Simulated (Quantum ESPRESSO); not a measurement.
# Bands by layer and vacuum level of monolayer H-MoS2, part 4 of 11

Aim: the bands that angle-resolved photoemission would see on monolayer H-MoS2, and the vacuum level.

What experiments report for this system:
- Band energy, valence band maximum at K above that at Gamma: 0.16 eV (scanning tunnelling spectroscopy; monolayer grown on HOPG; 77 K; Difference of STS thresholds assigned to K and Gamma; monolayer on graphite). “Determination of band alignment in the single-layer MoS2/WSe2 heterojunction”, 2015, pmc:4518320.
- Spin–orbit splitting, valence band splitting at K: 144 meV (ARPES, EDC fit, hv=31 eV; MBE-grown epitaxial monolayer islands on graphene/Ir(111); 20 K; From a fit to the energy distribution curve at K; supported on graphene/Ir(111)). “Narrow photoluminescence peak of epitaxial MoS2 on graphene/Ir(111)”, 2018, arxiv:1809.01886.
- Spin–orbit splitting, valence band splitting at K: 149 meV (nano-ARPES; CVD-grown monolayer transferred onto Au film, annealed in UHV; monolayer transferred onto Au film, substrate interaction renormalizes the bands; not freestanding). “Spectral functions of CVD grown MoS2 monolayers after chemical transfer onto Au surface”, 2020, arxiv:2008.02548.

Quantum ESPRESSO 7.5; DFT, PBE, plane waves, ultrasoft GBRV pseudopotentials, scalar-relativistic (the session's first sound run).

So far, gap on the k-mesh (eV): step 2 (the crystal that the slab is cut from: self-consistent run) 0.888.

## 5. Relaxation

System of this step: MoS2. The cell holds 3 atoms: 2 S and 1 Mo. Cell: a = 3.169 Å, b = 3.169 Å, c = 18.130 Å, α = 90.0°, β = 90.0°, γ = 120.0°. It derives from MoS2. How the cell was made: sheets cut from a layered crystal; 1 sheet. Regions: L1, 1 atom (1 S); L2, 1 atom (1 Mo); L3, 1 atom (1 S). Vacuum lies along c.

Levels and vacuum steps follow bond lengths, so the atoms are relaxed first. A dispersion term is on.

The input, relax.in:

```
&control
  calculation = 'relax'
  prefix = 'pes'
  outdir = './tmp'
  pseudo_dir = './pp'
  tprnfor = .true.
  nstep = 45
  forc_conv_thr = 0.00117
/
&system
  ibrav = 0
  nat = 3
  ntyp = 2
  ecutwfc = 40.0
  ecutrho = 200.0
  occupations = 'smearing'
  nbnd = 21
  smearing = 'fd'
  degauss = 0.00147
  vdw_corr = 'dft-d3'
  dftd3_version = 4
/
&electrons
  conv_thr = 3e-09
  mixing_beta = 0.3
  electron_maxstep = 120
  mixing_mode = 'local-TF'
/
&ions
/
ATOMIC_SPECIES
S 32.0600 s_pbe_v1.4.uspp.F.UPF
Mo 95.9500 mo_pbe_v1.uspp.F.UPF
CELL_PARAMETERS angstrom
 3.169000000 0.000000000 0.000000000
 -1.584500000 2.744434505 0.000000000
 0.000000000 0.000000000 18.130296000
ATOMIC_POSITIONS crystal
S 0.666666667 0.333333333 0.586327769
Mo 0.333333333 0.666666667 0.500000000
S 0.666666667 0.333333333 0.413672231
K_POINTS automatic
12 12 1 0 0 0
```

Started as:

```
$ OMP_NUM_THREADS=1 mpirun -n 8 pw.x -nk 8 -in relax.in > relax.out
```

Output:

```text
[banner, memory and clock lines left out]
Program PWSCF v.7.5 starts

          URL

     Message from routine setup:
     using ibrav=0 with symmetry is DISCOURAGED, use correct ibrav instead

     G-vector sticks info

     bravais-lattice index     =            0
     lattice parameter (alat)  =       5.9885  a.u.
     unit-cell volume          =    1064.0857 (a.u.)^3
     number of atoms/cell      =            3
     number of atomic types    =            2
     number of electrons       =        26.00
     number of Kohn-Sham states=           21
     kinetic-energy cutoff     =      40.0000  Ry
     charge density cutoff     =     200.0000  Ry
     scf convergence threshold =      3.0E-09
     mixing beta               =       0.3000
     number of iterations used =            8  local-TF  mixing
     energy convergence thresh.=      1.0E-04
     force convergence thresh. =      1.2E-03
     Exchange-correlation= SLA  PW   PBE  PBE
                           (   1   4   3   4   0   0   0)
     nstep                     =           45

     celldm(1)=   5.988542  celldm(2)=   0.000000  celldm(3)=   0.000000
     celldm(4)=   0.000000  celldm(5)=   0.000000  celldm(6)=   0.000000

     crystal axes: (cart. coord. in units of alat)
               a(1) = (   1.000000   0.000000   0.000000 )
               a(2) = (  -0.500000   0.866025   0.000000 )
               a(3) = (   0.000000   0.000000   5.721141 )

     reciprocal axes: (cart. coord. in units 2 pi/alat)
               b(1) = (  1.000000  0.577350 -0.000000 )
               b(2) = (  0.000000  1.154701  0.000000 )
               b(3) = (  0.000000 -0.000000  0.174790 )

     PseudoPot. # 1 for S  read from file:
     ./pp/s_pbe_v1.4.uspp.F.UPF
     Pseudo is Ultrasoft + core correction, Zval =  6.0
     Generated by new atomic code, or converted to UPF format
     Using radial grid of  907 points,  6 beta functions with:
                l(1) =   0
                l(2) =   0
                l(3) =   1
                l(4) =   1
                l(5) =   2
                l(6) =   2
     Q(r) pseudized with  8 coefficients,  rinner =    1.300   1.300   1.300
                                                       1.300   1.300

     PseudoPot. # 2 for Mo read from file:
     ./pp/mo_pbe_v1.uspp.F.UPF
     Pseudo is Ultrasoft + core correction, Zval = 14.0
     Generated by new atomic code, or converted to UPF format
     Using radial grid of  889 points,  6 beta functions with:
                l(1) =   0
                l(2) =   0
                l(3) =   1
                l(4) =   1
                l(5) =   2
                l(6) =   2
     Q(r) pseudized with  6 coefficients,  rinner =    1.000   1.000   1.000
                                                       1.000   1.000

     atomic species   valence    mass     pseudopotential
     S                 6.00    32.06000     S ( 1.00)
     Mo               14.00    95.95000     Mo( 1.00)

     12 Sym. Ops. (no inversion) found

   Cartesian axes

     site n.     atom                  positions (alat units)
         1        S      tau(   1) = (   0.5000000   0.2886751   3.3544639  )
         2        Mo     tau(   2) = (  -0.0000000   0.5773503   2.8605705  )
         3        S      tau(   3) = (   0.5000000   0.2886751   2.3666772  )

     DFT-D3 Dispersion Correction (3-body terms):
       Reference C6 values for interpolation:

         atom   Coordination number   C6
         S          0.000           268.01
         S          0.995           261.99
         S          1.990           251.62
         Mo         0.000          1691.79
         Mo         1.942          1004.01
         Mo        11.056           674.22

       Values used:

         atom   Coordination number  R0_AB[au]  C6      C8
         S          3.708            3.128    251.62  12327.25
         Mo        10.054            3.547    674.22  77634.20
         S          3.708            3.128    251.62  12327.25

         Molecular C6 ( Ry / a.u.^6 ) =      3323.66

     number of k points=    19  Fermi-Dirac smearing, width (Ry)=  0.0015
                       cart. coord. in units 2pi/alat
        k(    1) = (   0.0000000   0.0000000   0.0000000), wk =   0.0138889
        k(    2) = (   0.0000000   0.0962250   0.0000000), wk =   0.0833333
        k(    3) = (   0.0000000   0.1924501   0.0000000), wk =   0.0833333
        k(    4) = (   0.0000000   0.2886751   0.0000000), wk =   0.0833333
        k(    5) = (   0.0000000   0.3849002   0.0000000), wk =   0.0833333
        k(    6) = (   0.0000000   0.4811252   0.0000000), wk =   0.0833333
        k(    7) = (   0.0000000  -0.5773503   0.0000000), wk =   0.0416667
        k(    8) = (   0.0833333   0.1443376   0.0000000), wk =   0.0833333
        k(    9) = (   0.0833333   0.2405626   0.0000000), wk =   0.1666667
        k(   10) = (   0.0833333   0.3367877   0.0000000), wk =   0.1666667
        k(   11) = (   0.0833333   0.4330127   0.0000000), wk =   0.1666667
        k(   12) = (   0.0833333   0.5292377   0.0000000), wk =   0.1666667
        k(   13) = (   0.1666667   0.2886751   0.0000000), wk =   0.0833333
        k(   14) = (   0.1666667   0.3849002   0.0000000), wk =   0.1666667
        k(   15) = (   0.1666667   0.4811252   0.0000000), wk =   0.1666667
        k(   16) = (   0.1666667   0.5773503   0.0000000), wk =   0.0833333
        k(   17) = (   0.2500000   0.4330127   0.0000000), wk =   0.0833333
        k(   18) = (   0.2500000   0.5292377   0.0000000), wk =   0.1666667
        k(   19) = (   0.3333333   0.5773503   0.0000000), wk =   0.0277778

     Dense  grid:    50933 G-vectors     FFT dimensions: (  27,  27, 160)

     Smooth grid:    36161 G-vectors     FFT dimensions: (  25,  25, 144)

     Initial potential from superposition of free atoms

     starting charge      25.9989, renormalised to      26.0000

     negative rho (up, down):  2.401E-03 0.000E+00
     Starting wfcs are   21 randomized atomic wfcs

     per-process dynamical memory:    56.4 Mb

     Self-consistent Calculation

     iteration #  1     ecut=    40.00 Ry     beta= 0.30
     Davidson diagonalization with overlap
     ethr =  1.00E-02,  avg # of iterations =  6.5

     Threshold (ethr) on eigenvalues was too large:
     Diagonalizing with lowered threshold

     Davidson diagonalization with overlap
     ethr =  3.90E-04,  avg # of iterations =  4.2

     negative rho (up, down):  1.351E-03 0.000E+00

     total energy              =    -187.82241193 Ry
     estimated scf accuracy    <       0.11748843 Ry

     iteration #  2     ecut=    40.00 Ry     beta= 0.30
[...]
Forces acting on atoms (cartesian axes, Ry/au):

     atom    1 type  1   force =     0.00000000    0.00000000   -0.00185810
     atom    2 type  2   force =     0.00000000    0.00000000    0.00000000
     atom    3 type  1   force =    -0.00000000   -0.00000000    0.00185810

     Total force =     0.002628     Total SCF correction =     0.000096
     Energy error            =      1.5E-05 Ry
     Gradient error          =      1.9E-03 Ry/Bohr

     number of scf cycles    =   2
     number of bfgs steps    =   1

     energy             old  =    -187.8004336462 Ry
     energy             new  =    -187.8004482203 Ry

     CASE: energy            _new < energy            _old

     new trust radius        =       0.0032934480 bohr
     new conv_thr            =            3.0E-11 Ry

ATOMIC_POSITIONS (crystal)
S                0.6666666670        0.3333333330        0.5861442531
Mo               0.3333333330        0.6666666670        0.5000000000
S                0.6666666670        0.3333333330        0.4138557469

     XML data file
     NEW-OLD atomic charge density approx. for the potential

[...]
per-process dynamical memory:    75.6 Mb

     Self-consistent Calculation

[...]
Threshold (ethr) on eigenvalues was too large:
     Diagonalizing with lowered threshold

[...]
total energy              =    -187.80045619 Ry
[...]
iteration #  3     ecut=    40.00 Ry     beta= 0.30
     Davidson diagonalization with overlap
     ethr =  1.42E-09,  avg # of iterations =  1.5

[...]
total energy              =    -187.80045621 Ry
     estimated scf accuracy    <       0.00000004 Ry

     iteration #  4     ecut=    40.00 Ry     beta= 0.30
     Davidson diagonalization with overlap
     ethr =  1.49E-10,  avg # of iterations =  2.0

     negative rho (up, down):  2.459E-03 0.000E+00

     total energy              =    -187.80045621 Ry
     estimated scf accuracy    <          2.4E-09 Ry

     iteration #  5     ecut=    40.00 Ry     beta= 0.30
     Davidson diagonalization with overlap
     ethr =  9.10E-12,  avg # of iterations =  3.7

     negative rho (up, down):  2.459E-03 0.000E+00

     total energy              =    -187.80045621 Ry
     estimated scf accuracy    <          1.0E-09 Ry

     iteration #  6     ecut=    40.00 Ry     beta= 0.30
     Davidson diagonalization with overlap
     ethr =  3.85E-12,  avg # of iterations =  1.4

     negative rho (up, down):  2.459E-03 0.000E+00

     total energy              =    -187.80045621 Ry
     estimated scf accuracy    <          5.7E-10 Ry

     iteration #  7     ecut=    40.00 Ry     beta= 0.30
     Davidson diagonalization with overlap
     ethr =  2.21E-12,  avg # of iterations =  1.2

     negative rho (up, down):  2.458E-03 0.000E+00

     total energy              =    -187.80045621 Ry
     estimated scf accuracy    <          3.1E-10 Ry

     iteration #  8     ecut=    40.00 Ry     beta= 0.30
     Davidson diagonalization with overlap
     ethr =  1.18E-12,  avg # of iterations =  2.0

     negative rho (up, down):  2.457E-03 0.000E+00

     total energy              =    -187.80045621 Ry
     estimated scf accuracy    <          7.4E-11 Ry

     iteration #  9     ecut=    40.00 Ry     beta= 0.30
     Davidson diagonalization with overlap
     ethr =  2.85E-13,  avg # of iterations =  1.4

     negative rho (up, down):  2.455E-03 0.000E+00

     total energy              =    -187.80045621 Ry
     estimated scf accuracy    <          3.8E-11 Ry

     iteration # 10     ecut=    40.00 Ry     beta= 0.30
     Davidson diagonalization with overlap
     ethr =  1.47E-13,  avg # of iterations =  1.1

     negative rho (up, down):  2.454E-03 0.000E+00

     End of self-consistent calculation

[...]
k = 0.0000-0.5774 0.0000 (  4552 PWs)   bands (ev):

[...]
k = 0.0833 0.5292 0.0000 (  4559 PWs)   bands (ev):

[...]
3.7794   6.0028   7.8618   8.0034   8.5518

          k = 0.1667 0.2887 0.0000 (  4540 PWs)   bands (ev):

[...]
3.8044   6.1978   6.5232   7.1802   8.5331

          k = 0.1667 0.3849 0.0000 (  4538 PWs)   bands (ev):

[...]
4.0358   7.0012   7.3237   7.7092   8.0160

          k = 0.1667 0.4811 0.0000 (  4574 PWs)   bands (ev):

[...]
4.0616   6.6131   8.0988   8.1459   8.7999

          k = 0.1667 0.5774 0.0000 (  4582 PWs)   bands (ev):

   -61.2494 -35.5678 -35.3626 -35.3493 -12.5161 -12.3945  -5.8240  -5.5257
    -4.3789  -3.5605  -2.7675  -2.3111  -0.7276   1.7613   2.6722   3.1056
     4.0237   6.1444   8.6749   8.7250   9.0040

          k = 0.2500 0.4330 0.0000 (  4560 PWs)   bands (ev):

   -61.2517 -35.5282 -35.3757 -35.3539 -12.6670 -12.4474  -5.5545  -5.3623
    -4.0215  -3.6642  -3.3355  -2.0526  -0.9314   1.7881   2.4526   2.7040
     4.2326   7.1168   7.8808   8.1425   8.5330

          k = 0.2500 0.5292 0.0000 (  4592 PWs)   bands (ev):

   -61.2481 -35.5330 -35.4143 -35.3467 -12.4454 -12.3482  -5.7096  -5.4258
    -4.2451  -3.6304  -3.4635  -2.3899  -0.6183   1.5386   2.7492   2.9152
     4.3657   6.6207   7.7883   8.8419   9.3812

          k = 0.3333 0.5774 0.0000 (  4590 PWs)   bands (ev):

   -61.2467 -35.5041 -35.4595 -35.3441 -12.3656 -12.3067  -5.8580  -5.0280
    -4.5048  -3.9709  -3.3016  -2.5811  -0.4253   1.2968   2.6515   3.1712
     4.5240   6.8372   7.1802   9.1597   9.9995

     the Fermi energy is     0.1180 ev

!    total energy              =    -187.80045621 Ry
     estimated scf accuracy    <          4.0E-12 Ry
     smearing contrib. (-TS)   =      -0.00000000 Ry
     internal energy E=F+TS    =    -187.80045621 Ry

     The total energy is F=E-TS. E is the sum of the following terms:
     one-electron contribution =    -971.77828526 Ry
     hartree contribution      =     486.81760828 Ry
     xc contribution           =     -36.29326931 Ry
     ewald contribution        =     333.52234677 Ry
     DFT-D3 Dispersion         =      -0.06885669 Ry

     convergence has been achieved in  10 iterations

     negative rho (up, down):  2.454E-03 0.000E+00

     Forces acting on atoms (cartesian axes, Ry/au):

     atom    1 type  1   force =     0.00000000    0.00000000   -0.00057316
     atom    2 type  2   force =     0.00000000    0.00000000    0.00000000
     atom    3 type  1   force =     0.00000000    0.00000000    0.00057316

     Total force =     0.000811     Total SCF correction =     0.000002
     Energy error            =      8.0E-06 Ry
     Gradient error          =      5.7E-04 Ry/Bohr

     bfgs converged in   3 scf cycles and   2 bfgs steps
     (criteria: energy <  1.0E-04 Ry, force <  1.2E-03 Ry/Bohr)

     End of BFGS Geometry Optimization

     Final energy             =    -187.8004562139 Ry

     File ./tmp/pes.bfgs deleted, as requested
Begin final coordinates

ATOMIC_POSITIONS (crystal)
S                0.6666666670        0.3333333330        0.5861442531
Mo               0.3333333330        0.6666666670        0.5000000000
S                0.6666666670        0.3333333330        0.4138557469
End final coordinates

     XML data file, charge density, pseudopotentials, collected wavefunctions

                                        0.00s GPU  (     351 calls)

Note: The following floating-point exceptions are signalling: IEEE_UNDERFLOW_FLAG
Note: The following floating-point exceptions are signalling: IEEE_UNDERFLOW_FLAG
Note: The following floating-point exceptions are signalling: IEEE_UNDERFLOW_FLAG
Note: The following floating-point exceptions are signalling: IEEE_UNDERFLOW_FLAG
Note: The following floating-point exceptions are signalling: IEEE_UNDERFLOW_FLAG
Note: The following floating-point exceptions are signalling: IEEE_UNDERFLOW_FLAG
Note: The following floating-point exceptions are signalling: IEEE_UNDERFLOW_FLAG
Note: The following floating-point exceptions are signalling: IEEE_UNDERFLOW_FLAG
```

The job ended after 25 s (8 MPI ranks of Arm Neoverse V1, shared host).

No atom moved by 0.005 Å in the relaxation.

This step gave:

| Item | Value |
| --- | --- |
| free energy | -2555.1554 eV |
| Fermi energy | 0.1180 eV |
| gap on the k-mesh | 1.722 eV |

[end of part 4 of 11]

[Logs are printed without paths, hosts, clocks, repeated set-up lines and the standing remarks that a program may print on its own settings, such as how far it seeks lower states.]

[Hosts, paths, dates, database ids (printed as entryN), source tags and the programs' standing remarks are cut or masked in the printed files.]

[Maps of the electrostatic potential energy from the unnamed code leave out the sawtooth potential of an applied field or a dipole correction, so their vacuum need not be flat; work functions include it.]
